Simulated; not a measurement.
## TlCl (Fm-3m): from the cell to its phonons

Wanted: phonon frequencies of TlCl (Fm-3m) and what follows from them.

Method: DFT LDA, scalar-relativistic, plane waves, PAW; PAW set soft_1.

## Step 1: The starting structure

Symmetry: Fm-3m, No. 225, cubic system. The conventional cell has a = 6.439 Å, b = 6.439 Å, c = 6.439 Å, α = 90.00°, β = 90.00°, γ = 90.00°. Tl has 6 Cl at 3.22 Å nearest. Cl has 6 Tl at 3.22 Å nearest. Farther neighbours and most contacts between anions are not listed.

## Step 2: Relaxation

The cell and atoms are relaxed, since residual forces and stress would shift the frequencies.

The input, input.yaml:

```yaml
crystal:
  lattice:
    - [0.0, 3.2195507644, 3.2195507644]
    - [3.2195507644, 0.0, 3.2195507644]
    - [3.2195507644, 3.2195507644, 0.0]
  atoms:
    - { symbol: Tl, position: [0.0, 0.0, 0.0] }
    - { symbol: Cl, position: [0.5, 0.5, 0.5] }
kpoints:
  mp_grid: { grid: [8, 8, 8] }
hamiltonian:
  xc: lda
  pseudopotentials: { kind: paw, paw: { folder: soft_1 }, xc_functional: pbe }
scf:
  occupations: { method: gaussian, width: 0.02 }
output:
  forces: true
  stress: true
  eigenvalues: true
  write_density: true
  write_potential: true
  elf: true
  volumetric_format: npy
relax:
  adjacent_minimum: "off"
  f_tol: 0.005
  max_steps: 80
  cell: { stress_tol: 0.05 }
```

The run is started by

```sh
dft run input.yaml --threads 4 --pin off --max-ram 10240MiB --backend cpu --events-out ev --progress --plain --runs-dir out
```

Numbers of over 12 decimals in the logs are rounded to 6 here.

The log of the run:

```text
Engine: dft, x86_64-unknown-linux-gnu
Pseudopotentials: kind: paw
Pseudopotential: Tl, paw, valence charge 13, recommended cutoff 420 eV (normal), soft_1/Tl.paw
Pseudopotential: Cl, paw, valence charge 7, recommended cutoff 420 eV (normal), soft_1/Cl.paw
Functional definition: SPW92
  exchange = slater_x
  correlation = pw_c
Crystal: 2 atoms, lattice volume = 66.745 Å³
Basis set: ecut = 420 eV, 1291 PW (Γ)
Bands: 14, of which v1, the nominal top of the filled ones, is band 10 counted from 1 (9 counted from 0)
Symmetry: 48 space group operations
Space group: Fm-3m (ITA 225), of the structure as read, at distance tolerance 4.1e-5 Å
k-points: 29 of 512
Non-local potential: Tl, projectors of the file, l = 0: 2, l = 1: 2, l = 2: 2, l = 3: 1
Non-local potential: Cl, projectors of the file, l = 0: 2, l = 1: 2, l = 2: 1
PAW form: soft (Blöchl's): semilocal exchange-correlation on the pseudo side does not see the compensation charge
PAW frozen core: Tl, regenerated for the run's functional, and the local potential with it (the file was generated under x = pbe(κ = 0.804, μ = 0.219515), c = pbe(β = 0.066725))
PAW frozen core: Cl, regenerated for the run's functional, and the local potential with it (the file was generated under x = pbe(κ = 0.804, μ = 0.219515), c = pbe(β = 0.066725))
PAW one-centre angular grid: Tl, 590 points (default); XC on 64 Gauss nodes
PAW one-centre angular grid: Cl, 110 points (default); XC on 64 Gauss nodes
Initial density: superposition of atomic densities (chi_scale 0.1, normalization cell, long waves kept (reshape's long-wave potential 0.00 eV rms))
Initial wavefunctions: pseudopotential atomic-orbital guess
Functional: x = slater, c = lda
SCF iter   1: F=—  HF=-12194.620568 eV  |F-HF|=—  |Δ(HF+E_count)|=         —  Δρ=3.96e-2  dr2=1.98e0  ethr=3.10e-3  ⟨swp⟩=6.3  Hψ=2427  notcnv=0
preconditioner: auto → none  [insulator: Δε(μ)=1.505 eV  Ē_g=13.332 eV  σ=0.020 eV  W_gap=1.00  n_scr=14 (ndim 8)  ℏωp=20.3 eV  f_vac=0.009  D(μ)=0.00/eV (n_scr^D=0)  ε∞_Penn≈3.3]
SCF iter   2: F=—  HF=-12194.006533 eV  |F-HF|=—  |Δ(HF+E_count)|=   6.14e-1  Δρ=1.23e-2  dr2=1.71e-1  ethr=3.10e-3  ⟨swp⟩=3.0  Hψ=1122  notcnv=0
SCF iter   3: F=—  HF=-12193.953182 eV  |F-HF|=—  |Δ(HF+E_count)|=   5.34e-2  Δρ=2.91e-3  dr2=8.68e-3  ethr=8.57e-4  ⟨swp⟩=2.7  Hψ=783  notcnv=0
SCF iter   4: F=—  HF=-12193.949595 eV  |F-HF|=—  |Δ(HF+E_count)|=   3.59e-3  Δρ=7.09e-4  dr2=2.83e-4  ethr=4.34e-5  ⟨swp⟩=4.0  Hψ=839  notcnv=0
SCF iter   5: F=—  HF=-12193.949504 eV  |F-HF|=—  |Δ(HF+E_count)|=   9.11e-5  Δρ=1.05e-4  dr2=1.94e-6  ethr=1.41e-6  ⟨swp⟩=2.2  Hψ=599  notcnv=0
SCF iter   6: F=—  HF=-12193.949508 eV  |F-HF|=—  |Δ(HF+E_count)|=   3.33e-6  Δρ=9.81e-6  dr2=7.92e-8  ethr=5.00e-10  ⟨swp⟩=11.7  Hψ=3484  notcnv=0
SCF iter   7: F=-12193.949508 eV  HF=-12193.949508 eV  |F-HF|=3.71e-10  |Δ(HF+E_count)|=   1.90e-8  Δρ=7.70e-7  dr2=5.62e-10  ethr=3.96e-10  ⟨swp⟩=6.5  Hψ=2452  notcnv=0
SCF 1 converged in 7 iterations: F = -12193.949508 eV  dr2 = 5.62e-10
  greatest PAW one-centre occupation: 0.967 electrons in one spin orbital (limit 2), on the Tl atom at site 0 (counted from 0), in its partial waves of l = 2
relax step   1: F+E_penalty+E_count = -12193.94950775 eV  Δ(F+E_penalty+E_count) = +0.000e0 eV  max|allowed force component| = 9.351e-30 eV/Å  Δτ_max = 0.0000 Å  P = -2.532 GPa  Ω = 66.745 Å³  (7 SCF iters, dr2 threshold 1.00e-7 eV, accepted)
Crystal: 2 atoms, lattice volume = 61.836 Å³
Basis set: ecut = 420 eV, 1243 PW (Γ)
Initial density: handed on by an earlier stage of this run
Initial wavefunctions: those handed on with the density
iter 1 solved again at ethr=6.34e-5 eV; its pass at ethr=3.10e-3 eV (dr2=1.27e-2 eV) is discarded
SCF iter   1: F=—  HF=-12194.011105 eV  |F-HF|=—  |Δ(HF+E_count)|=         —  Δρ=2.90e-3  dr2=1.31e-2  ethr=6.34e-5  ⟨swp⟩=1.0  Hψ=3002  notcnv=0
preconditioner: auto → none  [insulator: Δε(μ)=1.845 eV  Ē_g=13.023 eV  σ=0.020 eV  W_gap=1.00  n_scr=14 (ndim 8)  ℏωp=21.1 eV  f_vac=0.043  D(μ)=0.00/eV (n_scr^D=0)  ε∞_Penn≈3.6]
SCF iter   2: F=—  HF=-12194.006999 eV  |F-HF|=—  |Δ(HF+E_count)|=   4.11e-3  Δρ=1.97e-3  dr2=2.40e-3  ethr=6.34e-5  ⟨swp⟩=3.8  Hψ=954  notcnv=0
SCF iter   3: F=—  HF=-12194.006297 eV  |F-HF|=—  |Δ(HF+E_count)|=   7.02e-4  Δρ=6.30e-4  dr2=2.31e-4  ethr=1.20e-5  ⟨swp⟩=2.1  Hψ=746  notcnv=0
SCF iter   4: F=—  HF=-12194.006212 eV  |F-HF|=—  |Δ(HF+E_count)|=   8.47e-5  Δρ=5.86e-5  dr2=2.98e-6  ethr=1.15e-6  ⟨swp⟩=2.5  Hψ=651  notcnv=0
SCF iter   5: F=—  HF=-12194.006212 eV  |F-HF|=—  |Δ(HF+E_count)|=   2.49e-7  Δρ=1.92e-5  dr2=1.46e-7  ethr=1.00e-9  ⟨swp⟩=11.3  Hψ=3410  notcnv=0
SCF iter   6: F=-12194.006212 eV  HF=-12194.006212 eV  |F-HF|=2.21e-9  |Δ(HF+E_count)|=   7.34e-8  Δρ=2.46e-6  dr2=3.71e-9  ethr=7.30e-10  ⟨swp⟩=6.9  Hψ=2508  notcnv=0
SCF 2 converged in 6 iterations: F = -12194.006212 eV  dr2 = 3.71e-9
relax step   2: F+E_penalty+E_count = -12194.00621177 eV  Δ(F+E_penalty+E_count) = -5.670e-2 eV  max|allowed force component| = 4.700e-30 eV/Å  Δτ_max = 0.0000 Å  P = -1.029 GPa  Ω = 61.836 Å³  energy of the carried Pulay correction = +2.171e-4 eV  (6 SCF iters, dr2 threshold 2.00e-7 eV, accepted)
Crystal: 2 atoms, lattice volume = 58.875 Å³
Basis set: ecut = 420 eV, 1139 PW (Γ)
iter 1 solved again at ethr=2.36e-5 eV; its pass at ethr=3.10e-3 eV (dr2=4.73e-3 eV) is discarded
SCF iter   1: F=—  HF=-12194.015416 eV  |F-HF|=—  |Δ(HF+E_count)|=         —  Δρ=1.84e-3  dr2=4.91e-3  ethr=2.36e-5  ⟨swp⟩=1.1  Hψ=3006  notcnv=0
preconditioner: auto → none  [insulator: Δε(μ)=1.662 eV  Ē_g=13.153 eV  σ=0.020 eV  W_gap=1.00  n_scr=14 (ndim 8)  ℏωp=21.6 eV  f_vac=0.035  D(μ)=0.00/eV (n_scr^D=0)  ε∞_Penn≈3.7]
SCF iter   2: F=—  HF=-12194.013844 eV  |F-HF|=—  |Δ(HF+E_count)|=   1.57e-3  Δρ=1.25e-3  dr2=8.73e-4  ethr=2.36e-5  ⟨swp⟩=3.9  Hψ=889  notcnv=0
SCF iter   3: F=—  HF=-12194.013593 eV  |F-HF|=—  |Δ(HF+E_count)|=   2.51e-4  Δρ=4.11e-4  dr2=9.36e-5  ethr=4.36e-6  ⟨swp⟩=2.1  Hψ=695  notcnv=0
SCF iter   4: F=—  HF=-12194.013563 eV  |F-HF|=—  |Δ(HF+E_count)|=   3.00e-5  Δρ=4.40e-5  dr2=1.53e-6  ethr=4.68e-7  ⟨swp⟩=2.6  Hψ=589  notcnv=0
SCF iter   5: F=-12194.013563 eV  HF=-12194.013563 eV  |F-HF|=2.41e-8  |Δ(HF+E_count)|=   2.65e-7  Δρ=1.27e-5  dr2=6.01e-8  ethr=1.00e-9  ⟨swp⟩=10.6  Hψ=3186  notcnv=0
SCF 3 converged in 5 iterations: F = -12194.013563 eV  dr2 = 6.01e-8
  Residual-converged pass: ⟨swp⟩=1.1  Hψ=524  notcnv=0  max |occ|·‖R‖ = 7.1e-9 eV (tolerance 1.0e-8 eV)  dr2=6.01e-8  dr2_onsite=4.68e-9  max |Δocc| = 0.0e0
relax step   3: F+E_penalty+E_count = -12194.01356299 eV  Δ(F+E_penalty+E_count) = -7.351e-3 eV  max|allowed force component| = 4.503e-30 eV/Å  Δτ_max = 0.0000 Å  P = +0.315 GPa  Ω = 58.875 Å³  energy of the carried Pulay correction = +3.562e-4 eV  (5 SCF iters, dr2 threshold 2.00e-7 eV, accepted)
[...]
relax step   4: F+E_penalty+E_count = -12194.01413468 eV  Δ(F+E_penalty+E_count) = -5.717e-4 eV  max|allowed force component| = 1.696e-29 eV/Å  Δτ_max = 0.0000 Å  P = +0.003 GPa  Ω = 59.488 Å³  energy of the carried Pulay correction = +3.269e-4 eV  (4 SCF iters, dr2 threshold 2.00e-7 eV, accepted)
Initial wavefunctions: pseudopotential atomic-orbital guess (no wavefunctions were taken with the density)
iter 1 solved again at ethr=4.22e-7 eV; its pass at ethr=3.10e-3 eV (dr2=8.43e-5 eV) is discarded
SCF iter   1: F=—  HF=-12194.013871 eV  |F-HF|=—  |Δ(HF+E_count)|=         —  Δρ=7.09e-5  dr2=4.58e-7  ethr=4.22e-7  ⟨swp⟩=3.9  Hψ=3786  notcnv=0
preconditioner: auto → none  [insulator: Δε(μ)=1.733 eV  Ē_g=13.108 eV  σ=0.020 eV  W_gap=1.00  n_scr=14 (ndim 8)  ℏωp=21.5 eV  f_vac=0.040  D(μ)=0.00/eV (n_scr^D=0)  ε∞_Penn≈3.7]
SCF iter   2: F=—  HF=-12194.013866 eV  |F-HF|=—  |Δ(HF+E_count)|=   5.21e-6  Δρ=3.43e-5  dr2=1.00e-7  ethr=2.29e-9  ⟨swp⟩=1.9  Hψ=564  notcnv=0
SCF iter   3: F=—  HF=-12194.013866 eV  |F-HF|=—  |Δ(HF+E_count)|=   5.68e-8  Δρ=4.78e-6  dr2=1.64e-8  ethr=5.01e-10  ⟨swp⟩=2.4  Hψ=586  notcnv=0
SCF iter   4: F=—  HF=-12194.013866 eV  |F-HF|=—  |Δ(HF+E_count)|=   5.28e-9  Δρ=1.04e-6  dr2=1.60e-10  ethr=8.21e-11  ⟨swp⟩=2.9  Hψ=697  notcnv=0
SCF iter   5: F=—  HF=-12194.013866 eV  |F-HF|=—  |Δ(HF+E_count)|=  8.00e-11  Δρ=2.94e-7  dr2=2.01e-11  ethr=1.00e-12  ⟨swp⟩=6.0  Hψ=1911  notcnv=0
SCF iter   6: F=-12194.013866 eV  HF=-12194.013866 eV  |F-HF|=3.64e-12  |Δ(HF+E_count)|=  3.64e-12  Δρ=6.07e-8  dr2=1.67e-12  ethr=1.00e-12  ⟨swp⟩=5.0  Hψ=1653  notcnv=0
SCF 5 converged in 6 iterations: F = -12194.013866 eV  dr2 = 1.67e-12
relax step   5: F+E_penalty+E_count = -12194.01386578 eV  Δ(F+E_penalty+E_count) = +2.689e-4 eV  max|allowed force component| = 2.662e-29 eV/Å  Δτ_max = 0.0000 Å  P = +0.000 GPa  Ω = 59.488 Å³  stress off target by 3.02e-4 GPa  SCF on the basis re-selected at this cell (its energy is not comparable with the rows above)  (6 SCF iters)
basis re-selected at this cell: Δ(F+E_penalty+E_count) = +2.689e-4 eV, ΔP = -0.003 GPa vs the last step (what re-selecting the basis moved, of the pressure what is left beyond the Pulay correction that the steps carried, after the strain that the cell walked since its last selection, with what the two solves' SCF thresholds leave and, on support functions, any second-order correction that the steps lacked; it is no measure of the basis error at this ecutwfc). The dense FFT grid was sized anew with the basis: this SCF ran on 30×30×30 points, the steps before it on 32×32×32, so part of this shift can come from that change (see relax.cell in the input reference). [rest of the remark cut]
SCF converged after 6 iterations
Free energy (F): -12194.013866 eV
Harris-Foulkes:  -12194.013866 eV  (|F-HF|=3.64e-12)
Internal energy: -12194.013866 eV  (E = F + TS)
E sigma→0 (E₀):  -12194.013866 eV
Fermi energy:    5.869207 eV
--- Per-component energies (eV) ---
  E_band       = -52.272606
  E_kinetic    = 418.124693
  E_local      = -1202.010894  (includes V_loc(G=0)·N_el)
  E_nonlocal   = 352.784661
  E_hartree    = 431.767694
  E_xc         = -291.787216
  E_vxc        = -241.016332  (∫ρ·V_xc dr)
  E_paw        = -10511.212162  (= ΣΔE_a)
  E_vpaw       = -243.690222  (= ΣTr[D̂ρ^β])
  E_aug_tail   = 0.000070  (compensation charges beyond the density's cutoff)
  E_ewald      = -1391.729762
  E_core_change = 0.049051  (= ΣΔE_core)
  E_smearing   = -0.000000  (= −TS)
  E_closure    = 0.000000  (closes the sum)
  Σ components = -12194.013866   (vs F -12194.013866, Δ=0.00e0)
--- Forces (eV/Å), atoms counted from 1 ---
  atom   1  Tl    -0.00000000     0.00000000     0.00000000
  atom   2  Cl     0.00000000    -0.00000000     0.00000000
  max |Σ_I F_I| component: 4.77e-29 eV/Å
--- Stress (GPa, compression-positive) ---
        0.000302       0.000000      -0.000000
        0.000000       0.000302       0.000000
       -0.000000       0.000000       0.000302
  P = ⅓ Tr σ = 0.0003 GPa (0.003 kbar)
--- Band table (eV; the first three rows and the last of 29) ---
  k-point 0: bands = [... 6 lower, 0.5413, 2.5497, 2.5497, 2.5497, 11.9912, 11.9912, 11.9912, 13.4208]
  k-point 1: bands = [... 6 lower, 0.2186, 2.5845, 2.5845, 2.9537, 10.5949, 11.3257, 11.3257, 13.3018]
  k-point 2: bands = [... 6 lower, -0.3260, 2.6724, 2.6724, 3.7424, 8.7947, 10.3184, 10.3184, 13.2508]
  k-point 28: bands = [... 6 lower, 0.1982, 1.4838, 1.4838, 3.8093, 9.0349, 9.7777, 9.7777, 14.5419]
--- Relaxed structure (4 steps of the walk, 4 accepted, 1 SCFs on fresh bases) ---
  F+E_penalty+E_count = -12194.01386578 eV   max|allowed force component| = 2.662e-29 eV/Å   (the final SCF, on the basis selected at the relaxed cell)
  cell:  # Å, volume = 59.4878 Å³
    - [0, 3.098365, 3.098365]
    - [3.098365, 0, 3.098365]
    - [3.098365, 3.098365, 0]
  atoms:
    - { symbol: Tl, position: [0, 0, 0] }
    - { symbol: Cl, position: [0.500000, 0.500000, 0.500000] }
```

Run time: 2.2 s. Hardware: 4 threads of Intel Xeon Platinum 8488C (Sapphire Rapids), shared host; peak memory 0.48 GiB.

The steps of the relaxation:

```
step  energy less that of the first step (eV)  largest force component (eV/Å)  pressure (GPa)  volume (Å³)
   1                                   0.0000                          0.0000           -2.53        66.74
   2                                  -0.0567                          0.0000           -1.03        61.84
   3                                  -0.0641                          0.0000            0.31        58.88
   4                                  -0.0646                          0.0000            0.00        59.49
  5*                                  -0.0644                          0.0000            0.00        59.49
```

Relaxation steps marked * repeat the geometry before them on a plane-wave basis chosen anew for their cell, so energy and pressure can jump there.

Forces are held to the 48 operations that the run works with; a distortion that breaks them can't arise in this run.

```
conventional cell, symmetrised  before  after   change
                         a (Å)   6.439  6.197   -3.8 %
                         b (Å)   6.439  6.197   -3.8 %
                         c (Å)   6.439  6.197   -3.8 %
              volume (Å³/atom)   33.37  29.74  -10.9 %
```

Final coordinates:

```cif
data_structure
_symmetry_space_group_name_H-M 'P 1'
_symmetry_Int_Tables_number 1
_cell_length_a 4.3817
_cell_length_b 4.3817
_cell_length_c 4.3817
_cell_angle_alpha 60.000
_cell_angle_beta 60.000
_cell_angle_gamma 60.000
_cell_volume 59.49
loop_
_atom_site_label
_atom_site_type_symbol
_atom_site_fract_x
_atom_site_fract_y
_atom_site_fract_z
_atom_site_occupancy
Tl1 Tl 0.00000 0.00000 0.00000 1
Cl2 Cl 0.50000 0.50000 0.50000 1
```

Numbers from this step:

| Quantity | Value |
| --- | --- |
| pressure | 3.02e-4 GPa |
| gap on the k-mesh | 1.734 eV |
| volume per atom | 29.74 Å³ |
| direct gap on mesh | 1.734 eV |

Valence density in the ac plane of the conventional cell at fractional y = 0.000, with atoms of Tl and Cl within 0.2 Å of it. It is the smooth field of the valence electrons, not physical close to the nuclei.

Ten even steps from '_' (0.0 e/Å³) to '@' (6.3 e/Å³), each cell a mean:
```
%%++::______..::..::::______..--##
==::..________..::::..________..--
..______________________________..
__________________________________
__________________________________
________________..________________
::..________..::==--..________..::
::::..______::++%%##--________::::
..::..______::**@@%%==..______::..
::::..______..==**++::________..::
....__________..::::..__________..
__________________________________
__________________________________
__________________________________
::..__________......__________..::
**==..______..::::::..________::++
@@**::______..::..::::______..==%%
```
Columns run along a (6.2 Å), rows up along c (6.2 Å), edges of the conventional cell, whose origin can differ from the input's. Atoms in or near the plane, at fractional coordinates: Tl at (0.00, 0.00), Tl at (0.50, 0.50), Cl at (0.50, 0.00), Cl at (0.00, 0.50).

Electrostatic potential energy in the ac plane of the conventional cell at fractional y = 0.000, with atoms of Tl and Cl within 0.2 Å of it. With pseudopotentials it is smooth inside the atoms' cores, unlike the true potential.

Ten even steps from '0' (-37 eV) to '9' (10 eV), each cell a mean:
```
00389961003899610
02689984237999741
57899998889999976
99999999999999999
99999999999999999
89999987668999998
25899862014899973
01699830001699830
00599720000699820
02799840002799841
57999974236899986
99999998788999999
99999999999999999
88999999999999988
35799997568999863
00589972015999720
00389950002899500
```
Columns run along a (6.2 Å; values clipped at the 3rd and 97th percentile), rows up along c (6.2 Å), edges of the conventional cell, whose origin can differ from the input's. Atoms in or near the plane, at fractional coordinates: Tl at (0.00, 0.00), Tl at (0.50, 0.50), Cl at (0.50, 0.00), Cl at (0.00, 0.50).

ELF in the ac plane of the conventional cell at fractional y = 0.000, with atoms of Tl and Cl within 0.2 Å of it. It is the smooth field of the valence electrons, not physical close to the nuclei.

Ten even steps from '0' (0.02) to '9' (0.85), each cell a mean:
```
02431698579832430
34421599999721443
44310268987410244
21100013332100012
32100011211000123
88620134443201478
99941244334312799
69961342013413897
38961341103423995
89951343124413898
99830244444311699
65310123332100256
11000001111000011
33210135664200123
44420389999611344
13431599899821442
11431698369832430
```
Columns run along a (6.2 Å), rows up along c (6.2 Å), edges of the conventional cell, whose origin can differ from the input's. Atoms in or near the plane, at fractional coordinates: Tl at (0.00, 0.00), Tl at (0.50, 0.50), Cl at (0.50, 0.00), Cl at (0.00, 0.50).

In this step the volume went from 33.37 to 29.74 Å³/atom.

## Step 3: Relaxation

The relaxation is repeated from its end on the same settings, as a check that it has come to rest.

input.yaml, the sections that differ from step 2:

```yaml
crystal:
  lattice:
    - [0.0, 3.0983648508, 3.0983648508]
    - [3.0983648508, 0.0, 3.0983648508]
    - [3.0983648508, 3.0983648508, 0.0]
  atoms:
    - { symbol: Tl, position: [0.0, 0.0, 0.0] }
    - { symbol: Cl, position: [0.5, 0.5, 0.5] }
output:
  forces: true
  stress: true
  eigenvalues: true
# kpoints, hamiltonian, scf, relax: as in step 2
```

The log of the run:

```text
[...]
Crystal: 2 atoms, lattice volume = 59.488 Å³
Basis set: ecut = 420 eV, 1211 PW (Γ)
Bands: 14, of which v1, the nominal top of the filled ones, is band 10 counted from 1 (9 counted from 0)
Symmetry: 48 space group operations
[...]
k-points: 29 of 512
[...]
k-point 28: bands = [... 6 lower, 0.1982, 1.4838, 1.4838, 3.8093, 9.0349, 9.7777, 9.7777, 14.5419]
--- Relaxed structure (1 steps of the walk, 1 accepted, 1 SCFs on fresh bases) ---
[...]
cell:  # Å, volume = 59.4878 Å³
    - [0.0, 3.0983648508, 3.0983648508]
    - [3.0983648508, 0.0, 3.0983648508]
    - [3.0983648508, 3.0983648508, 0.0]
  atoms:
    - { symbol: Tl, position: [0.0, 0.0, 0.0] }
    - { symbol: Cl, position: [0.5, 0.5, 0.5] }
[key lines of the parts left out:]
SCF converged after 5 iterations
Free energy (F): -12194.013866 eV
Fermi energy:    5.869207 eV
P = ⅓ Tr σ = 0.0003 GPa (0.003 kbar)
```

Wall time 1 s (4 threads); peak memory 0.46 GiB.

Little changed from the start: no atom moved by 0.005 Å and no cell edge by 0.1 %.

Numbers from this step:

```yaml
pressure: 3.06e-4 GPa
```

In this step the volume went from 29.74 to 29.74 Å³/atom.

## Step 4: Tight relaxation

Phonons need a cell at rest on their own settings, so the relaxation is repeated with tight tolerances on forces and stress on the k mesh and occupations of the first response run.

input.yaml: that of step 3 with these lines changed.

```diff
@@ -14,3 +14,3 @@
 scf:
-  occupations: { method: gaussian, width: 0.02 }
+  occupations: { method: fixed }
 output:
@@ -21,4 +21,4 @@
   adjacent_minimum: "off"
-  f_tol: 0.005
-  max_steps: 80
-  cell: { stress_tol: 0.05 }
+  f_tol: 0.001
+  max_steps: 60
+  cell: { stress_tol: 0.01 }
```

The log of the run:

```text
[...]
Crystal: 2 atoms, lattice volume = 59.488 Å³
Basis set: ecut = 420 eV, 1211 PW (Γ)
Bands: 14, of which v1, the nominal top of the filled ones, is band 10 counted from 1 (9 counted from 0)
Symmetry: 48 space group operations
[...]
k-points: 29 of 512
[...]
k-point 28: bands = [... 6 lower, 0.1982, 1.4838, 1.4838, 3.8093, 9.0349, 9.7777, 9.7777, 14.5419]
--- Relaxed structure (1 steps of the walk, 1 accepted, 1 SCFs on fresh bases) ---
[...]
cell:  # Å, volume = 59.4878 Å³
    - [0.0, 3.0983648508, 3.0983648508]
    - [3.0983648508, 0.0, 3.0983648508]
    - [3.0983648508, 3.0983648508, 0.0]
  atoms:
    - { symbol: Tl, position: [0.0, 0.0, 0.0] }
    - { symbol: Cl, position: [0.5, 0.5, 0.5] }
[key lines of the parts left out:]
SCF converged after 5 iterations
Free energy (F): -12194.013866 eV
Fermi energy:    5.002451 eV
P = ⅓ Tr σ = 0.0003 GPa (0.003 kbar)
```

The job ended after 0.92 s (4 threads; peak memory 0.45 GiB).

Little changed from the start: no atom moved by 0.005 Å and no cell edge by 0.1 %.

This step gave:

- pressure: 3.03e-4 GPa

The forces vanish by symmetry and the pressure is 0.000 GPa, within the tolerances set. The cell now holds 29.74 Å³/atom.

(Part 1 of 4 ends here.)

[Logs are printed without paths, hosts, clocks, repeated set-up lines and the standing remarks that a program may print on its own settings, such as how far it seeks lower states.]

[Hosts, paths, dates, database ids (printed as entryN), source tags and the programs' standing remarks are cut or masked in the printed files.]
